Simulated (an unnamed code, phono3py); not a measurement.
# CeO2 (Fm-3m): solver, mesh and scattering choices in phono3py, part 3 of 5

Aim: with force constants in hand, see how mesh, solver, isotopes and boundaries change the conductivity of CeO2.

What experiment has found for this phase:
- thermal conductivity 10.8 W/m/K near room temperature (given in “Predicting the lattice thermal conductivity of solids by solving the Boltzmann transport equation: AFLOW - AAPL an automated, accurate and efficient framework”, 2017, arXiv:1611.05481)

The unnamed code and phono3py 4.10.0; DFT PBEsol, scalar-relativistic, plane waves, PAW; PAW set soft_1 (the session's first sound run).

So far, κ at 300 K (W/m/K): step 3 (relaxation-time solution) 15.6; step 8 (q-mesh of the transport sums 11×11×11) 14.6; step 9 (q-mesh of the transport sums 13×13×13) 14.8; step 10 (q-mesh of the transport sums 23×23×23) 15.9; step 12 (boundary mean free path 10 micrometre) 15.5.

### Step 13. Boundary scattering, third order supercell 3×3×3, supercell 6×6×6 (run 2)

Level of this step: DFT PBEsol, scalar-relativistic, plane waves, PAW; PAW set soft_1; phono3py on the unnamed code's force constants (phono3py).

A boundary term v/L is added to each rate, a simple model of grains or a thin sample.

File phono3py.yaml:

```yaml
phono3py:
  version: "4.10.0"
  frequency_unit_conversion_factor: 15.633302
  symmetry_tolerance: 1.00000e-05

physical_unit:
  atomic_mass: "AMU"
  length: "angstrom"

space_group:
  type: "Fm-3m"
  number: 225
  Hall_symbol: "-F 4 2 3"

primitive_matrix:
- [  1.000000000000000,  0.000000000000000,  0.000000000000000 ]
- [  0.000000000000000,  1.000000000000000,  0.000000000000000 ]
- [  0.000000000000000,  0.000000000000000,  1.000000000000000 ]

supercell_matrix:
- [   3,   0,   0 ]
- [   0,   3,   0 ]
- [   0,   0,   3 ]

# [primitive_cell block left out]
unit_cell:
  lattice:
  - [     0.000000000000000,     2.699286924200000,     2.699286924200000 ] # a
  - [     2.699286924200000,     0.000000000000000,     2.699286924200000 ] # b
  - [     2.699286924200000,     2.699286924200000,     0.000000000000000 ] # c
  points:
  - symbol: Ce # 1
    coordinates: [  0.000000000000000,  0.000000000000000,  0.000000000000000 ]
    mass: 140.116000
    reduced_to: 1
  - symbol: O # 2
    coordinates: [  0.250000000000000,  0.250000000000000,  0.250000000000000 ]
    mass: 15.999000
    reduced_to: 2
  - symbol: O # 3
    coordinates: [  0.750000000000000,  0.750000000000000,  0.750000000000000 ]
    mass: 15.999000
    reduced_to: 3

# [supercell block left out]
phonon_supercell_matrix:
- [   6,   0,   0 ]
- [   0,   6,   0 ]
- [   0,   0,   6 ]

# [phonon_primitive_cell block left out]
# [phonon_supercell block left out]
nac:
  born_effective_charge:
  - # 1 (Ce)
    - [  5.766628302692746,  0.000000000000000,  0.000000000000000 ]
    - [  0.000000000000000,  5.766628302692746,  0.000000000000000 ]
    - [  0.000000000000000,  0.000000000000000,  5.766628302692746 ]
  - # 2 (O)
    - [ -2.883314151346373,  0.000000000000000,  0.000000000000000 ]
    - [  0.000000000000000, -2.883314151346373,  0.000000000000000 ]
    - [  0.000000000000000,  0.000000000000000, -2.883314151346373 ]
  - # 3 (O)
    - [ -2.883314151346373,  0.000000000000000,  0.000000000000000 ]
    - [  0.000000000000000, -2.883314151346373,  0.000000000000000 ]
    - [  0.000000000000000,  0.000000000000000, -2.883314151346373 ]
  dielectric_constant:
    - [  7.840627509700767,  0.000000000000000,  0.000000000000000 ]
    - [  0.000000000000000,  7.840627509700767,  0.000000000000000 ]
    - [  0.000000000000000,  0.000000000000000,  7.840627509700767 ]
  unit_conversion_factor: 14.399645
```

Started as:

```
phono3py phono3py.yaml --mesh 19 19 19 --br --isotope --boundary-mfp 100 --ts 100 150 200 300 400 500 600 800
```

Output:

```text
[banner, memory and clock lines left out]
Rust backend (phonors) using rayon (8 threads).
Running in phono3py.load mode.
Spglib version 2.8.0
----------------------------- General settings -----------------------------
Run mode: conductivity-RTA
HDF5 data compression filter: gzip
Crystal structure was read from "phono3py.yaml".
Supercell (dim): [3 3 3]
Phonon supercell (dim-fc2): [6 6 6]
Primitive matrix:
  [1. 0. 0.]
  [0. 1. 0.]
  [0. 0. 1.]
Spacegroup: Fm-3m (225)
Use -v option to watch primitive cell, unit cell, and supercell structures.
[...]
----------- Thermal conductivity (W/m-k) with tetrahedron method -----------
#  T(K)        xx         yy         zz         yz         xz         xy
  100.0      61.988     61.988     61.988     -0.000     -0.000      0.000
  150.0      34.133     34.133     34.133     -0.000     -0.000      0.000
  200.0      24.140     24.140     24.140     -0.000     -0.000      0.000
[...]
600.0       7.652      7.652      7.652     -0.000     -0.000      0.000
  800.0       5.729      5.729      5.729     -0.000     -0.000      0.000

Thermal conductivity related properties were written into
"kappa-m191919.hdf5".
Summary of calculation was written in "phono3py.yaml".
```

Run time: 1.7 min. Hardware: 8 threads of AMD EPYC 7R43, shared host; peak memory 0.17 GiB.

Numbers from this step:

```
κ at 300 K            : 15.54 W/m/K
κ xx, yy, zz at 300 K : 15.54, 15.54, 15.54 W/m/K
```

W/m/K. Kappa, by row:

| T (K) | xx | yy | zz | yz | xz | xy |
| --- | --- | --- | --- | --- | --- | --- |
| 100 | 61.99 | 61.99 | 61.99 | 0 | 0 | 0 |
| 150 | 34.13 | 34.13 | 34.13 | 0 | 0 | 0 |
| 200 | 24.14 | 24.14 | 24.14 | 0 | 0 | 0 |
| 300 | 15.54 | 15.54 | 15.54 | 0 | 0 | 0 |
| 400 | 11.55 | 11.55 | 11.55 | 0 | 0 | 0 |
| 500 | 9.2 | 9.2 | 9.2 | 0 | 0 | 0 |
| 600 | 7.652 | 7.652 | 7.652 | 0 | 0 | 0 |
| 800 | 5.729 | 5.729 | 5.729 | 0 | 0 | 0 |

κ at 300 K goes from 15.6 in the base run to 15.5 W/(m K).

### Step 14. Direct solution of the linearised equation, third order supercell 3×3×3, supercell 6×6×6

Solving the linearised equation directly keeps the heat that normal processes pass on between modes; it is dearer, so the mesh may be smaller.

phono3py.yaml is that of step 13.

Started as:

```
phono3py phono3py.yaml --mesh 15 15 15 --lbte --isotope --ts 100 300 600
```

Output:

```text
[banner, memory and clock lines left out]
Rust backend (phonors) using rayon (8 threads).
Running in phono3py.load mode.
Spglib version 2.8.0
----------------------------- General settings -----------------------------
Run mode: conductivity-LBTE
HDF5 data compression filter: gzip
Crystal structure was read from "phono3py.yaml".
Supercell (dim): [3 3 3]
Phonon supercell (dim-fc2): [6 6 6]
Primitive matrix:
  [1. 0. 0.]
  [0. 1. 0.]
  [0. 0. 1.]
Spacegroup: Fm-3m (225)
Use -v option to watch primitive cell, unit cell, and supercell structures.
NAC parameters were read from "phono3py.yaml".
fc3 was read from "fc3.hdf5".
fc2 was read from "fc2.hdf5".
----------------------------- Force constants ------------------------------
Max drift of fc3: -0.00000100 (xzy) -0.00000100 (xzy) -0.00000100 (xyz)
Max drift of fc2: -0.00001600 (xx) -0.00001600 (xx)
--------------------------- Calculation settings ---------------------------
Non-analytical term correction (NAC): True
NAC unit conversion factor:  14.39964
BZ integration: Tetrahedron-method
Temperatures: 100.0  300.0  600.0
Cutoff frequency: 0.01
Mesh sampling: [ 15 15 15 ]
Generating grid system ... [ 15 15 15 ]
fc3-r2q-transformation over three atoms: True
--------------------------- Phonon calculations ----------------------------
  PRB 50, 13035(R) (1994), PRB 55, 10355 (1997)
  G-cutoff distance: 1.22, Number of G-points: 307, Lambda: 0.36
Running harmonic phonon calculations...
------------------- Lattice thermal conductivity (LBTE) -------------------
Running heat capacity calculations...
Running velocity calculations...
Running isotope scattering calculations with tetrahedron method...
======================= Grid point 0 (1/120) =======================
q-point: ( 0.00  0.00  0.00)
Boundary mean free path (millimeter): 1000.000
Mass variance parameters: 2.25e-05 3.36e-05 3.36e-05
Number of triplets: 120
Frequency     group velocity (x, y, z)     |gv|
  -0.008   (   0.000    0.000    0.000)    0.000
  -0.008   (   0.000    0.000    0.000)    0.000
  -0.008   (   0.000    0.000    0.000)    0.000
   8.313   (   0.000    0.000    0.000)    0.000
   8.313   (   0.000    0.000    0.000)    0.000
   8.313   (   0.000    0.000    0.000)    0.000
  12.987   (   0.000    0.000    0.000)    0.000
  12.987   (   0.000    0.000    0.000)    0.000
  12.987   (   0.000    0.000    0.000)    0.000
======================= Grid point 1 (2/120) =======================
q-point: ( 0.07  0.00  0.00)
Boundary mean free path (millimeter): 1000.000
Mass variance parameters: 2.25e-05 3.36e-05 3.36e-05
Number of triplets: 344
Frequency     group velocity (x, y, z)     |gv|
   0.794   ( -21.017   21.017   21.017)   36.403
   0.794   ( -21.017   21.017   21.017)   36.403
   1.297   ( -34.562   34.562   34.562)   59.863
   8.350   (  -1.980    1.980    1.980)    3.429
   8.350   (  -1.980    1.980    1.980)    3.429
  12.938   (   2.618   -2.618   -2.618)    4.534
  12.938   (   2.618   -2.618   -2.618)    4.534
[...]
[117 grid points left out]
======================= Grid point 802 (120/120) =======================
q-point: (-0.27  0.47  0.20)
Boundary mean free path (millimeter): 1000.000
Mass variance parameters: 2.25e-05 3.36e-05 3.36e-05
Number of triplets: 904
Frequency     group velocity (x, y, z)     |gv|
[...]
5.713   (  -0.853   27.536   -0.000)   27.549
   5.931   (  12.976  -16.835    0.000)   21.255
   6.071   (  -6.649    0.841    0.000)    6.702
   6.499   ( -23.741  -10.718    0.000)   26.048
  10.481   (   1.422   48.624   -0.000)   48.645
  11.087   (  -3.217  -44.700    0.000)   44.816
  13.838   (   3.162    3.276   -0.000)    4.553
  16.646   (   3.246   -2.064   -0.000)    3.847
=================== End of collection of collisions ===================
- Collision matrix shape (1, 3, 120, 9, 3, 120, 9, 3)
- Averaging collision matrix elements by phonon degeneracy [0.098s]
- Making collision matrix symmetric (Rust) [0.011s]
Diagonalize by scipy.linalg.lapack.dsyev sum=8.3e+01 d=-1.4e-14 [39.642s]
Pinv by ignoring 1014/3240 dims under abs(eig)<1.0e-08 (np.dot) [0.024s]
----------- Thermal conductivity (W/m-k) with tetrahedron method -----------
#  T(K)        xx         yy         zz         yz         xz         xy
  100.0      59.933     59.933     59.933     -0.000     -0.000      0.000
  (RTA)      60.194     60.194     60.194     -0.000     -0.000      0.000
Diagonalize by scipy.linalg.lapack.dsyev sum=2.1e+02 d=-5.7e-14 [39.198s]
Pinv by ignoring 1014/3240 dims under abs(eig)<1.0e-08 (np.dot) [0.011s]
#  T(K)        xx         yy         zz         yz         xz         xy
  300.0      15.347     15.347     15.347     -0.000     -0.000      0.000
  (RTA)      15.112     15.112     15.112     -0.000     -0.000      0.000
Diagonalize by scipy.linalg.lapack.dsyev sum=4.1e+02 d=1.1e-13 [40.684s]
Pinv by ignoring 1014/3240 dims under abs(eig)<1.0e-08 (np.dot) [0.011s]
#  T(K)        xx         yy         zz         yz         xz         xy
  600.0       7.586      7.586      7.586     -0.000     -0.000      0.000
  (RTA)       7.442      7.442      7.442     -0.000     -0.000      0.000
Thermal conductivity related properties were written into
"kappa-m151515.hdf5".
Eigenvalues of collision matrix were written into "coleigs-m151515.hdf5"
Summary of calculation was written in "phono3py.yaml".
```

The job ended after 2.7 min (8 threads; peak memory 0.45 GiB; 6.3 min of CPU time).

Numbers from this step:

| Property | Result |
| --- | --- |
| κ at 300 K | 15.35 W/m/K |
| κ xx, yy, zz at 300 K | 15.35, 15.35, 15.35 W/m/K |

W/m/K. Kappa, by row:

```
T (K)     xx     yy     zz  yz  xz  xy  RTA mean
  100  59.93  59.93  59.93   0   0   0     60.19
  300  15.35  15.35  15.35   0   0   0     15.11
  600  7.586  7.586  7.586   0   0   0     7.442
```

On this mesh the direct solution gives 15.3 W/(m K) at 300 K; the base run used another mesh, so the two can't be set side by side.

### Step 15. Adding coherences, third order supercell 3×3×3, supercell 6×6×6

Close branches can carry heat by tunnelling between them, which the particle picture leaves out.

phono3py.yaml is that of step 14.

Started as:

```
phono3py phono3py.yaml --mesh 19 19 19 --br --isotope --tt smm19 --ts 100 150 200 300 400 500 600 800
```

Output:

```text
[banner, memory and clock lines left out]
Rust backend (phonors) using rayon (8 threads).
Running in phono3py.load mode.
Spglib version 2.8.0
----------------------------- General settings -----------------------------
Run mode: conductivity-RTA
HDF5 data compression filter: gzip
Crystal structure was read from "phono3py.yaml".
Supercell (dim): [3 3 3]
Phonon supercell (dim-fc2): [6 6 6]
Primitive matrix:
  [1. 0. 0.]
  [0. 1. 0.]
  [0. 0. 1.]
Spacegroup: Fm-3m (225)
Use -v option to watch primitive cell, unit cell, and supercell structures.
NAC parameters were read from "phono3py.yaml".
fc3 was read from "fc3.hdf5".
fc2 was read from "fc2.hdf5".
----------------------------- Force constants ------------------------------
Max drift of fc3: -0.00000100 (xzy) -0.00000100 (xzy) -0.00000100 (xyz)
Max drift of fc2: -0.00001600 (xx) -0.00001600 (xx)
--------------------------- Calculation settings ---------------------------
Non-analytical term correction (NAC): True
NAC unit conversion factor:  14.39964
BZ integration: Tetrahedron-method
Temperature:  100.0  150.0  200.0  300.0  400.0 ... 800.0
Cutoff frequency: 0.01
Mesh sampling: [ 19 19 19 ]
Generating grid system ... [ 19 19 19 ]
fc3-r2q-transformation over three atoms: True
Optional transport type: SMM19
--------------------------- Phonon calculations ----------------------------
  PRB 50, 13035(R) (1994), PRB 55, 10355 (1997)
  G-cutoff distance: 1.22, Number of G-points: 307, Lambda: 0.36
Running harmonic phonon calculations...
-------------------- Lattice thermal conductivity (RTA) --------------------
Running heat capacity calculations...
Running velocity calculations...
Running isotope scattering calculations with tetrahedron method...
======================= Grid point 0 (1/220) =======================
q-point: ( 0.00  0.00  0.00)
Boundary mean free path (millimeter): 1000.000
Mass variance parameters: 2.25e-05 3.36e-05 3.36e-05
Number of triplets: 220
Frequency     group velocity (x, y, z)     |gv|
  -0.008   (   0.000    0.000    0.000)    0.000
  -0.008   (   0.000    0.000    0.000)    0.000
  -0.008   (   0.000    0.000    0.000)    0.000
   8.313   (   0.000    0.000    0.000)    0.000
   8.313   (   0.000    0.000    0.000)    0.000
   8.313   (   0.000    0.000    0.000)    0.000
  12.987   (   0.000    0.000    0.000)    0.000
  12.987   (   0.000    0.000    0.000)    0.000
  12.987   (   0.000    0.000    0.000)    0.000
======================= Grid point 1 (2/220) =======================
q-point: ( 0.05  0.00  0.00)
Boundary mean free path (millimeter): 1000.000
Mass variance parameters: 2.25e-05 3.36e-05 3.36e-05
Number of triplets: 670
Frequency     group velocity (x, y, z)     |gv|
   0.629   ( -21.257   21.257   21.257)   36.818
   0.629   ( -21.257   21.257   21.257)   36.818
   1.027   ( -34.821   34.821   34.821)   60.311
   8.336   (  -1.549    1.549    1.549)    2.683
   8.336   (  -1.549    1.549    1.549)    2.683
  12.956   (   2.086   -2.086   -2.086)    3.613
  12.956   (   2.086   -2.086   -2.086)    3.613
[...]
[217 grid points left out]
======================= Grid point 1647 (220/220) =======================
q-point: (-0.26  0.47  0.21)
Boundary mean free path (millimeter): 1000.000
Mass variance parameters: 2.25e-05 3.36e-05 3.36e-05
Number of triplets: 1810
Frequency     group velocity (x, y, z)     |gv|
[...]
5.748   (  -0.554   27.798   -0.000)   27.804
   5.940   (  12.171  -20.580    0.000)   23.910
   6.056   (  -5.989    2.630    0.000)    6.541
   6.429   ( -20.136   -9.102    0.000)   22.098
  10.548   (   1.099   48.241   -0.000)   48.253
  11.021   (  -2.583  -45.179    0.000)   45.252
  13.850   (   2.460    2.547   -0.000)    3.541
  16.652   (   2.590   -1.619   -0.000)    3.054
=================== End of collection of collisions ===================
----------- Thermal conductivity (W/m-k) with tetrahedron method -----------
#          T(K)        xx         yy         zz         yz         xz         xy
K_intra   100.0      62.370     62.370     62.370     -0.000     -0.000      0.000
K_intra   150.0      34.204     34.204     34.204     -0.000     -0.000      0.000
K_intra   200.0      24.168     24.168     24.168     -0.000     -0.000      0.000
K_intra   300.0      15.555     15.555     15.555     -0.000     -0.000      0.000
K_intra   400.0      11.550     11.550     11.550     -0.000     -0.000      0.000
K_intra   500.0       9.203      9.203      9.203     -0.000     -0.000      0.000
K_intra   600.0       7.654      7.654      7.654     -0.000     -0.000      0.000
K_intra   800.0       5.730      5.730      5.730     -0.000     -0.000      0.000

K_inter   100.0       0.435      0.435      0.435     -0.000     -0.000      0.000
K_inter   150.0       0.361      0.361      0.361     -0.000     -0.000      0.000
K_inter   200.0       0.400      0.400      0.400     -0.000     -0.000      0.000
K_inter   300.0       0.458      0.458      0.458     -0.000     -0.000      0.000
K_inter   400.0       0.485      0.485      0.485     -0.000     -0.000      0.000
K_inter   500.0       0.497      0.497      0.497     -0.000     -0.000      0.000
K_inter   600.0       0.503      0.503      0.503     -0.000     -0.000      0.000
K_inter   800.0       0.507      0.507      0.507     -0.000     -0.000      0.000

K_TOT     100.0      62.806     62.806     62.806     -0.000     -0.000      0.000
K_TOT     150.0      34.565     34.565     34.565     -0.000     -0.000      0.000
K_TOT     200.0      24.568     24.568     24.568     -0.000     -0.000      0.000
K_TOT     300.0      16.013     16.013     16.013     -0.000     -0.000      0.000
K_TOT     400.0      12.035     12.035     12.035     -0.000     -0.000      0.000
K_TOT     500.0       9.700      9.700      9.700     -0.000     -0.000      0.000
K_TOT     600.0       8.157      8.157      8.157     -0.000     -0.000      0.000
K_TOT     800.0       6.237      6.237      6.237     -0.000     -0.000      0.000

Thermal conductivity related properties were written into
"kappa-m191919.hdf5".
Summary of calculation was written in "phono3py.yaml".
```

Run time: 2.1 min. Hardware: 8 threads; peak memory 0.17 GiB.

Numbers from this step:

* κ at 300 K: 16.01 W/m/K
* κ xx, yy, zz at 300 K: 16.01, 16.01, 16.01 W/m/K

W/m/K. Kappa, by row:

| T (K) | xx | yy | zz | yz | xz | xy | intra mean | inter mean |
| --- | --- | --- | --- | --- | --- | --- | --- | --- |
| 100 | 62.81 | 62.81 | 62.81 | 0 | 0 | 0 | 62.37 | 0.4353 |
| 150 | 34.57 | 34.57 | 34.57 | 0 | 0 | 0 | 34.2 | 0.3608 |
| 200 | 24.57 | 24.57 | 24.57 | 0 | 0 | 0 | 24.17 | 0.4 |
| 300 | 16.01 | 16.01 | 16.01 | 0 | 0 | 0 | 15.55 | 0.4584 |
| 400 | 12.04 | 12.04 | 12.04 | 0 | 0 | 0 | 11.55 | 0.4846 |
| 500 | 9.7 | 9.7 | 9.7 | 0 | 0 | 0 | 9.203 | 0.4967 |
| 600 | 8.157 | 8.157 | 8.157 | 0 | 0 | 0 | 7.654 | 0.5026 |
| 800 | 6.237 | 6.237 | 6.237 | 0 | 0 | 0 | 5.73 | 0.5066 |

κ at 300 K goes from 15.6 in the base run to 16.0 W/(m K).

(Part 3 of 5 ends here.)

[Logs are printed without paths, hosts, clocks, repeated set-up lines and the standing remarks that a program may print on its own settings, such as how far it seeks lower states.]

[Hosts, paths, dates, database ids (printed as entryN), source tags and the programs' standing remarks are cut or masked in the printed files.]

[A step with changed settings may run another functional than the one named; its input shows which.]
